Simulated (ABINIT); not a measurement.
MoS2 (P6_3/mmc), treated twice.

The database entry behind the starting cell differs from later determinations by our own check (about 0.3 % long), so it need not match the best structure at ambient conditions.

Symmetry: P6_3/mmc, No. 194, hexagonal system. The conventional cell has a = 3.169 Å, b = 3.169 Å, c = 12.324 Å, α = 90.00°, β = 90.00°, γ = 120.00°. Mo has 6 S at 2.41 Å nearest. Nearest to S lie 3 Mo at 2.41 Å. Farther neighbours and most contacts between anions are not listed.

```
Mo S
1.0
     3.16900    0.00000    0.00000
    -1.58450    2.74443    0.00000
     0.00000    0.00000   12.32400
Mo S
2 4
Direct
  0.33333 0.66667 0.25000
  0.66667 0.33333 0.75000
  0.33333 0.66667 0.62300
  0.66667 0.33333 0.12300
  0.33333 0.66667 0.87700
  0.66667 0.33333 0.37700
```

The cell and positions come from the Crystallography Open Database and are kept as given unless a step says otherwise.

The first (ABINIT, G0W0 on PBEsol, norm-conserving files, 3×3×1 mesh, 395 bands, screening to 179.6 eV, Godby-Needs plasmon pole) moved the gap on the mesh from 1.04 eV to 1.70 eV.

What gap does the second give (ABINIT, G0W0 on PBEsol, norm-conserving files, 3×3×1 mesh, 395 bands, screening to 179.6 eV, contour deformation)?

1.64 eV, that is −0.06 eV from the first. These two treatments agree here; that need not hold for other pole counts or grids.

A denser mesh or path gives a starting gap of 0.85 eV: the GW mesh misses a band edge, so its gaps are not the fundamental one.

The 3×3×1 mesh is coarse for this cell, which bears on the long-range parts of exchange and screening.

Measured cost of this study's runs, whether or not they are used above (ABINIT, PBEsol, MoS2, 6 atoms, cutoff 36 Ha), on shared hosts:

| run | k-mesh | bands | screening cutoff | frequencies | hardware | wall time |
| --- | --- | --- | --- | --- | --- | --- |
| SCF | 6×6×2 | – | – | – | 8 MPI ranks of Arm Neoverse V2 | 25 s |
| states at fixed density | 3×3×1 | 433 | – | – | 3 MPI ranks × 2 threads of Arm Neoverse V2 | 2 min |
| screening | 3×3×1 | 395 | 6.6 Ha | plasmon pole | 8 MPI ranks of Arm Neoverse V2 | 42 s |
| G0W0 self-energy | 3×3×1 | 395 | 6.6 Ha | plasmon pole | 8 MPI ranks of Arm Neoverse V2 | 2.9 min |
| screening | 3×3×1 | 395 | 6.6 Ha | – | 8 MPI ranks of Arm Neoverse V2 | 3.7 min |
| G0W0 self-energy | 3×3×1 | 395 | 6.6 Ha | contour deformation | 8 MPI ranks of Arm Neoverse V2 | 95 s |

Each time is that of one step. Some steps read the files of earlier runs, which need not all be listed here.

[Paths, hosts, dates, memory and timing lines, banners, echoed tables and standing remarks are left out of the program output.]

[Logs are printed without paths, hosts, clocks, repeated set-up lines and the standing remarks that a program may print on its own settings, such as how far it seeks lower states.]

[Runs of the session that timed out or met a known fault of the program may be left out.]

[Hosts, paths, dates, database ids (printed as entryN), source tags and the programs' standing remarks are cut or masked in the printed files.]

[G0W0 gaps are taken among the corrected bands and points alone; a level outside them can change the order at an edge.]

[Where the unnamed code stands beside ABINIT at settings called matched, ABINIT's density can come from a denser mesh and the files from another edition; pairs whose starting gaps differed by over 0.03 eV were left out, so agreement reads better than it is.]
